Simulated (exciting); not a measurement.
**Electron–core-hole interaction in the I L₃ spectrum of AgI**

Wanted: the near-edge spectrum and the bound core excitons at the I L₃ edge of AgI.

Program: exciting sodium. Level of theory: X-ray absorption, core-level Bethe-Salpeter equation, exchange and statically screened direct term, Tamm-Dancoff, all-electron LAPW+lo LDA. Results are calculated unless marked as measured.

This is a report of a sequence of runs, with most program output left out.

### Step 1. The starting structure

Symmetry: P2_1/m, No. 11, monoclinic system. Conventional cell: a = 4.350 Å, b = 4.396 Å, c = 6.097 Å, α = 90.00°, β = 91.57°, γ = 90.00°. Nearest to I lie 6 Ag at 2.98 to 3.21 Å. Nearest to Ag lie 6 I at 2.98 to 3.21 Å. Farther neighbours and most contacts between anions are not listed.

Coordinates:

```cif
data_structure
_symmetry_space_group_name_H-M 'P 1'
_symmetry_Int_Tables_number 1
_cell_length_a 4.3498
_cell_length_b 4.3964
_cell_length_c 6.0971
_cell_angle_alpha 90.000
_cell_angle_beta 91.573
_cell_angle_gamma 90.000
_cell_volume 116.55
loop_
_atom_site_label
_atom_site_type_symbol
_atom_site_fract_x
_atom_site_fract_y
_atom_site_fract_z
_atom_site_occupancy
I1 I 0.28155 0.25000 0.74135 1
I2 I 0.71845 0.75000 0.25865 1
Ag3 Ag 0.81886 0.75000 0.77674 1
Ag4 Ag 0.18114 0.25000 0.22326 1
```

Differences between curves are given as r.m.s. difference over r.m.s. height.

### Step 2. Ground state

The species files are the program's own, with muffin-tin radii set in the input.

input.xml

```
<input>
  <title>AgI</title>
  <structure speciespath="." autormt="false" epslat="1.0e-5">
    <crystal>
      <basevect>8.2198815625 0.0000000000 0.0000000000</basevect>
      <basevect>0.0000000000 8.3079295718 0.0000000000</basevect>
      <basevect>-0.3162022032 0.0000000000 11.5175254590</basevect>
    </crystal>
    <species speciesfile="I.xml" rmt="2.300">
      <atom coord="0.2815470000 0.2500000000 0.7413500000"/>
      <atom coord="0.7184530000 0.7500000000 0.2586500000"/>
    </species>
    <species speciesfile="Ag.xml" rmt="2.300">
      <atom coord="0.8188630000 0.7500000000 0.7767440000"/>
      <atom coord="0.1811370000 0.2500000000 0.2232560000"/>
    </species>
  </structure>
  <groundstate do="fromscratch" xctype="LDA_PW" ngridk="4 3 3" rgkmax="7" gmaxvr="14" nempty="8" swidth="0.001" maxscl="100" epsengy="1e-5"/>
</input>
```

Launch:

```sh
> OMP_NUM_THREADS=1 mpirun -n 4 exciting
```

Run time: 44 s. Hardware: 4 MPI ranks of Arm Neoverse V2, shared host.

The mesh shows a gap of 0.64 eV. Core levels (Dirac, from the valence top):

```
atom  level  energy (eV)
   I  2s1/2      -5080.6
   I  2p1/2      -4768.9
   I  2p3/2      -4470.6
   I  3s1/2      -1020.4
   I  3p1/2       -891.3
   I  3p3/2       -835.2
   I  3d3/2       -606.9
   I  3d5/2       -595.1
   I  4s1/2       -174.2
   I  4p1/2       -129.2
   I  4p3/2       -118.1
```

### Step 3. A richer basis for the empty states

Each species file gets more local orbitals, built from u and its energy derivative at 0.15 Ha and u at 0.9 Ha.

input.xml is that of step 2.

SPECIES.xml, added lines

```
<lo l="L">  <!-- L = 0, 1, 2 -->
  <wf matchingOrder="0" trialEnergy="0.1500" searchE="false"/>
  <wf matchingOrder="1" trialEnergy="0.1500" searchE="false"/>
  <wf matchingOrder="0" trialEnergy="0.9000" searchE="false"/>
</lo>
```

Launch:

```sh
> OMP_NUM_THREADS=1 mpirun -n 4 exciting
```

It took 42 s on 4 MPI ranks.

Against the first ground state the total energy moves by -4 meV an atom and the gap by -0.01 eV.

### Step 4. Screening, kernels and BSE for I atom 1

The absorber has 3 Ag at 2.98 Å, 1 Ag at 3.18 Å and 2 Ag at 3.21 Å (distorted octahedral, site symmetry m).

input.xml: that of step 3 with these lines changed.

```diff
@@ -17,3 +17,19 @@
   </structure>
-  <groundstate do="fromscratch" xctype="LDA_PW" ngridk="4 3 3" rgkmax="7" gmaxvr="14" nempty="8" swidth="0.001" maxscl="100" epsengy="1e-5"/>
+  <groundstate do="skip" xctype="LDA_PW" ngridk="4 3 3" rgkmax="7" gmaxvr="14" nempty="8" swidth="0.001" maxscl="100" epsengy="1e-5"/>
+  <xs xstype="BSE" ngridk="3 3 2" ngridq="3 3 2" vkloff="0.097 0.273 0.493" rgkmax="7" nempty="43" gqmax="3" lmaxapwwf="5" lmaxemat="3" broad="0.05659" tevout="true">
+    <energywindow intv="163.871 165.488" points="439"/>
+    <screening screentype="full" nempty="72"/>
+    <BSE xas="true" xasspecies="1" xasatom="1" xasedge="L3" bsetype="singlet" nstlxas="1 39"/>
+    <qpointset>
+      <qpoint>0 0 0</qpoint>
+    </qpointset>
+    <plan>
+      <doonly task="xsgeneigvec"/>
+      <doonly task="writepmatxs"/>
+      <doonly task="scrgeneigvec"/>
+      <doonly task="scrwritepmat"/>
+      <doonly task="screen"/>
+      <doonly task="scrcoulint"/>
+    </plan>
+  </xs>
 </input>
```

input.xml for the exchange start (cutoff and plan only)

```
  gqmax="2"
  <plan>
    <doonly task="exccoulint"/>
  </plan>
```

input.xml for the last start (plan only)

```
  <plan>
    <doonly task="bse"/>
  </plan>
```

Launch:

```sh
> OMP_NUM_THREADS=1 mpirun -n 4 exciting
> OMP_NUM_THREADS=1 mpirun -n 4 exciting
> OMP_NUM_THREADS=4 exciting
```

Wall time 8.1 min (4 MPI ranks).

Wall time by task: xsgeneigvec 5.8 s, writepmatxs 5.6 s, scrgeneigvec 3.5 s, scrwritepmat 3.5 s, screen 73 s, scrcoulint 65 s, exccoulint 5.2 min, bse 14 s.

The I L₃ spectrum of I atom 1 (energy from the Kohn–Sham onset, core level to the lowest empty state found on the meshes used, 4471.16 eV; the ground-state mesh sets it, and the shifted mesh has its lowest transition 0.85 eV above it; Im ε scaled to the maximum of the singlet run; cut below the end of the band set):

```
E (eV)  isotropic  ε ∥ x  ε ∥ y
  -8.5       0.03   0.03   0.03
  -8.0       0.03   0.03   0.03
  -7.5       0.03   0.03   0.03
  -7.0       0.03   0.03   0.03
  -6.5       0.04   0.04   0.04
  -6.0       0.04   0.04   0.04
  -5.5       0.04   0.04   0.04
  -5.0       0.05   0.05   0.05
  -4.5       0.05   0.05   0.05
  -4.0       0.05   0.05   0.05
  -3.5       0.06   0.06   0.06
  -3.0       0.07   0.07   0.07
  -2.5       0.08   0.08   0.08
  -2.0       0.09   0.09   0.09
  -1.5       0.11   0.11   0.11
  -1.0       0.13   0.13   0.13
  -0.5       0.16   0.15   0.15
   0.0       0.19   0.19   0.19
   0.5       0.23   0.23   0.23
   1.0       0.27   0.28   0.28
   1.5       0.31   0.31   0.31
   2.0       0.35   0.35   0.34
   2.5       0.39   0.39   0.38
   3.0       0.44   0.45   0.44
   3.5       0.51   0.52   0.51
   4.0       0.59   0.59   0.59
   4.5       0.65   0.65   0.66
   5.0       0.70   0.69   0.70
   5.5       0.72   0.72   0.72
   6.0       0.73   0.73   0.71
   6.5       0.72   0.73   0.71
   7.0       0.72   0.73   0.71
   7.5       0.73   0.73   0.72
   8.0       0.75   0.75   0.75
   8.5       0.77   0.77   0.78
   9.0       0.80   0.80   0.81
   9.5       0.84   0.84   0.85
  10.0       0.89   0.89   0.90
  10.5       0.94   0.94   0.95
  11.0       0.97   0.98   0.99
  11.5       1.00   0.99   1.01
  12.0       1.00   0.99   1.00
  12.5       0.99   0.98   0.98
  13.0       0.97   0.97   0.95
  13.5       0.95   0.96   0.92
  14.0       0.94   0.95   0.90
  14.5       0.92   0.94   0.88
  15.0       0.90   0.91   0.87
  15.5       0.86   0.87   0.86
  16.0       0.83   0.82   0.85
  16.5       0.79   0.77   0.82
  17.0       0.75   0.73   0.79
  17.5       0.73   0.70   0.76
  18.0       0.72   0.69   0.74
  18.5       0.70   0.68   0.71
  19.0       0.67   0.66   0.67
```

Maxima (height): 11.8 eV (1.00).

The Hamiltonian has 2808 rows. The lowest groups of eigenvalues and the brightest ones, on the scale above (the program counts from the shifted mesh's onset, 0.85 eV higher). Core spinors bring spin-forbidden partners, so dark means forbidden by spin or by symmetry, and the shifted mesh splits states that symmetry would keep together:

```
energy (eV)  states within 10 meV  relative strength
      0.430                     4               0.40
      0.554                     4              0.016
      0.803                     4               0.58
      0.834                     4               0.45
      0.908                     4               0.11
      1.007                     4              0.039
      5.608                     4               0.78
     10.093                     4               0.74
     10.206                     4               0.85
     10.745                     4               0.83
     11.320                     4               1.00
     11.470                     4               0.74
     12.635                     4               0.74
```

### Step 5. Independent particles

input.xml: that of step 4 with these lines changed.

```diff
@@ -21,3 +21,3 @@
     <screening screentype="full" nempty="72"/>
-    <BSE xas="true" xasspecies="1" xasatom="1" xasedge="L3" bsetype="singlet" nstlxas="1 39"/>
+    <BSE xas="true" xasspecies="1" xasatom="1" xasedge="L3" bsetype="IP" nstlxas="1 39"/>
     <qpointset>
@@ -26,8 +26,3 @@
     <plan>
-      <doonly task="xsgeneigvec"/>
-      <doonly task="writepmatxs"/>
-      <doonly task="scrgeneigvec"/>
-      <doonly task="scrwritepmat"/>
-      <doonly task="screen"/>
-      <doonly task="scrcoulint"/>
+      <doonly task="bse"/>
     </plan>
```

Launch:

```sh
> OMP_NUM_THREADS=4 exciting
```

It took 1.5 s on 4 threads.

Maxima (height): 15.5 eV (1.02). The spectrum differs from the singlet run by 23 % r.m.s. Moving the earlier curve by +2.5 eV leaves 9 %. The highest maximum lies at 15.5 eV (1.02), against 11.8 eV (1.00).

### Step 6. Exchange alone

input.xml: that of step 5 with these lines changed.

```diff
@@ -21,3 +21,3 @@
     <screening screentype="full" nempty="72"/>
-    <BSE xas="true" xasspecies="1" xasatom="1" xasedge="L3" bsetype="IP" nstlxas="1 39"/>
+    <BSE xas="true" xasspecies="1" xasatom="1" xasedge="L3" bsetype="RPA" nstlxas="1 39"/>
     <qpointset>
```

Launch:

```sh
> OMP_NUM_THREADS=4 exciting
```

Elapsed: 18 s, on 4 threads.

Maxima (height): 15.5 eV (1.02). The spectrum is that of the independent-particle run within 1 %.

### Step 7. A changed run

In this try the input is made faulty on purpose, to show what that does.

input.xml: that of step 6 with these lines changed.

```diff
@@ -20,4 +20,4 @@
     <energywindow intv="163.871 165.488" points="439"/>
-    <screening screentype="full" nempty="72"/>
-    <BSE xas="true" xasspecies="1" xasatom="1" xasedge="L3" bsetype="RPA" nstlxas="1 39"/>
+    <screening screentype="full" nempty="3"/>
+    <BSE xas="true" xasspecies="1" xasatom="1" xasedge="L3" bsetype="singlet" nstlxas="1 39"/>
     <qpointset>
@@ -26,3 +26,6 @@
     <plan>
-      <doonly task="bse"/>
+      <doonly task="scrgeneigvec"/>
+      <doonly task="scrwritepmat"/>
+      <doonly task="screen"/>
+      <doonly task="scrcoulint"/>
     </plan>
```

input.xml for the last start (plan only)

```
  <plan>
    <doonly task="bse"/>
  </plan>
```

Launch:

```sh
> OMP_NUM_THREADS=1 mpirun -n 4 exciting
> OMP_NUM_THREADS=4 exciting
```

Elapsed: 2 min, on 4 MPI ranks.

The input has a fault: far too few empty states in the screening. The spectrum differs from the singlet run by 12 % r.m.s. The highest maximum lies at 11.2 eV (1.00), against 11.8 eV (1.00). The first bright state moves from 0.43 to 0.33 eV. Too few states underscreen, so the attraction is too strong.

```
E (eV)  first run  this run
  -9.0       0.03      0.03
  -8.0       0.03      0.03
  -7.0       0.03      0.04
  -6.0       0.04      0.04
  -5.0       0.05      0.05
  -4.0       0.05      0.06
  -3.0       0.07      0.08
  -2.0       0.09      0.11
  -1.0       0.13      0.16
   0.0       0.19      0.25
   1.0       0.27      0.34
   2.0       0.35      0.43
   3.0       0.44      0.56
   4.0       0.59      0.73
   5.0       0.70      0.82
   6.0       0.73      0.82
   7.0       0.72      0.80
   8.0       0.75      0.82
   9.0       0.80      0.87
  10.0       0.89      0.95
  11.0       0.97      1.00
  12.0       1.00      0.97
  13.0       0.97      0.91
  14.0       0.94      0.85
  15.0       0.90      0.80
  16.0       0.83      0.72
  17.0       0.75      0.66
  18.0       0.72      0.62
  19.0       0.67      0.57
```

### Step 8. Coarser mesh

Changed against the first singlet run: k mesh from 3×3×2 to 2×2×1.

input.xml: that of step 7 with these lines changed.

```diff
@@ -18,5 +18,5 @@
   <groundstate do="skip" xctype="LDA_PW" ngridk="4 3 3" rgkmax="7" gmaxvr="14" nempty="8" swidth="0.001" maxscl="100" epsengy="1e-5"/>
-  <xs xstype="BSE" ngridk="3 3 2" ngridq="3 3 2" vkloff="0.097 0.273 0.493" rgkmax="7" nempty="43" gqmax="3" lmaxapwwf="5" lmaxemat="3" broad="0.05659" tevout="true">
+  <xs xstype="BSE" ngridk="2 2 1" ngridq="2 2 1" vkloff="0.097 0.273 0.493" rgkmax="7" nempty="43" gqmax="3" lmaxapwwf="5" lmaxemat="3" broad="0.05659" tevout="true">
     <energywindow intv="163.871 165.488" points="439"/>
-    <screening screentype="full" nempty="3"/>
+    <screening screentype="full" nempty="72"/>
     <BSE xas="true" xasspecies="1" xasatom="1" xasedge="L3" bsetype="singlet" nstlxas="1 39"/>
@@ -26,2 +26,4 @@
     <plan>
+      <doonly task="xsgeneigvec"/>
+      <doonly task="writepmatxs"/>
       <doonly task="scrgeneigvec"/>
```

input.xml for the exchange start (cutoff and plan only)

```
  gqmax="2"
  <plan>
    <doonly task="exccoulint"/>
  </plan>
```

input.xml for the last start (plan only)

```
  <plan>
    <doonly task="bse"/>
  </plan>
```

Launch:

```sh
> OMP_NUM_THREADS=1 mpirun -n 4 exciting
> OMP_NUM_THREADS=1 mpirun -n 4 exciting
> OMP_NUM_THREADS=4 exciting
```

Run time: 1.8 min. Hardware: 4 MPI ranks.

These settings are cheaper. Against the singlet run the r.m.s. difference is 10 %. The highest maximum lies at 9.8 eV (0.98), against 11.8 eV (1.00). The first bright state moves from 0.43 to 1.56 eV. The lowest bare transition of this run lies at 2.41 eV, against 0.85. A coarse mesh samples few band energies, and it inflates the long-range part of the attraction.

```
E (eV)  first run  this run
  -8.0       0.03      0.03
  -7.0       0.03      0.03
  -6.0       0.04      0.04
  -5.0       0.05      0.05
  -4.0       0.05      0.06
  -3.0       0.07      0.07
  -2.0       0.09      0.09
  -1.0       0.13      0.12
   0.0       0.19      0.18
   1.0       0.27      0.29
   2.0       0.35      0.43
   3.0       0.44      0.54
   4.0       0.59      0.62
   5.0       0.70      0.66
   6.0       0.73      0.65
   7.0       0.72      0.65
   8.0       0.75      0.75
   9.0       0.80      0.91
  10.0       0.89      0.97
  11.0       0.97      0.92
  12.0       1.00      0.89
  13.0       0.97      0.89
  14.0       0.94      0.85
  15.0       0.90      0.82
  16.0       0.83      0.81
  17.0       0.75      0.81
  18.0       0.72      0.82
  19.0       0.67      0.79
```

### Step 9. From independent particles to the full kernel

```
  level  curve passes 0.15 (eV)  highest maximum (eV)  its height
     IP                     1.0                  15.5        1.02
    RPA                     1.0                  15.5        1.02
singlet                    -0.6                  11.8        1.00
```

```
E (eV)    IP   RPA  singlet
  -8.0  0.02  0.02     0.03
  -7.0  0.03  0.03     0.03
  -6.0  0.03  0.03     0.04
  -5.0  0.03  0.03     0.05
  -4.0  0.04  0.04     0.05
  -3.0  0.05  0.05     0.07
  -2.0  0.06  0.06     0.09
  -1.0  0.07  0.07     0.13
   0.0  0.10  0.10     0.19
   1.0  0.15  0.15     0.27
   2.0  0.20  0.20     0.35
   3.0  0.25  0.25     0.44
   4.0  0.33  0.33     0.59
   5.0  0.43  0.43     0.70
   6.0  0.52  0.52     0.73
   7.0  0.56  0.56     0.72
   8.0  0.59  0.59     0.75
   9.0  0.63  0.63     0.80
  10.0  0.70  0.70     0.89
  11.0  0.81  0.81     0.97
  12.0  0.91  0.91     1.00
  13.0  0.97  0.97     0.97
  14.0  0.99  0.99     0.94
  15.0  1.02  1.02     0.90
  16.0  1.01  1.01     0.83
  17.0  0.97  0.97     0.75
  18.0  0.92  0.92     0.72
  19.0  0.90  0.90     0.67
```

### Step 10. Outcome

```json
{
  "absorber and edge": "I L₃, atom 1",
  "surroundings": "3 Ag at 2.98 Å, 1 Ag at 3.18 Å and 2 Ag at 3.21 Å (distorted octahedral, site symmetry m)",
  "first bright state": "0.43 eV from the Kohn–Sham onset, on this mesh",
  "highest maximum": "11.8 eV",
  "cost of the BSE run": "8.1 min on 4 MPI ranks of Arm Neoverse V2, shared host; the last task ran on as many threads"
}
```

What this shows: Is a core exciton bound? Undecided on this mesh: the first bright state (over 5 % of the brightest) lies at 0.43 eV from the Kohn–Sham onset and at -0.42 eV from the lowest bare transition of its own mesh. Exchange alone changes the independent-particle spectrum by 0.0 % r.m.s. A mesh of 18 points doesn't converge binding energies, and fine structure above the first lines is partly noise of the mesh. The kernel cutoff is low for a compact core orbital, so the effect of exchange is a lower bound. The zero comes from the unshifted 4×3×3 ground-state mesh; it is exact only where the band minimum lies on that mesh. The conduction states carry no spin here, so the exchange coupling to the spinor core hole is only partly held. This core level is treated alone, with no coupling to its spin–orbit partner. The Kohn–Sham onset, 4471 eV, is no photon energy (tabulated edge of the element: 4557 eV): the scale needs a rigid shift. No quasiparticle correction widens the gap or stretches the bands. Vibrations and energy-dependent lifetimes are left out. The structure is a Materials Project entry, computed there, and may be a hypothetical form.

[Logs are printed without paths, hosts, clocks, repeated set-up lines and the standing remarks that a program may print on its own settings, such as how far it seeks lower states.]

[Hosts, paths, dates, database ids (printed as entryN), source tags and the programs' standing remarks are cut or masked in the printed files.]
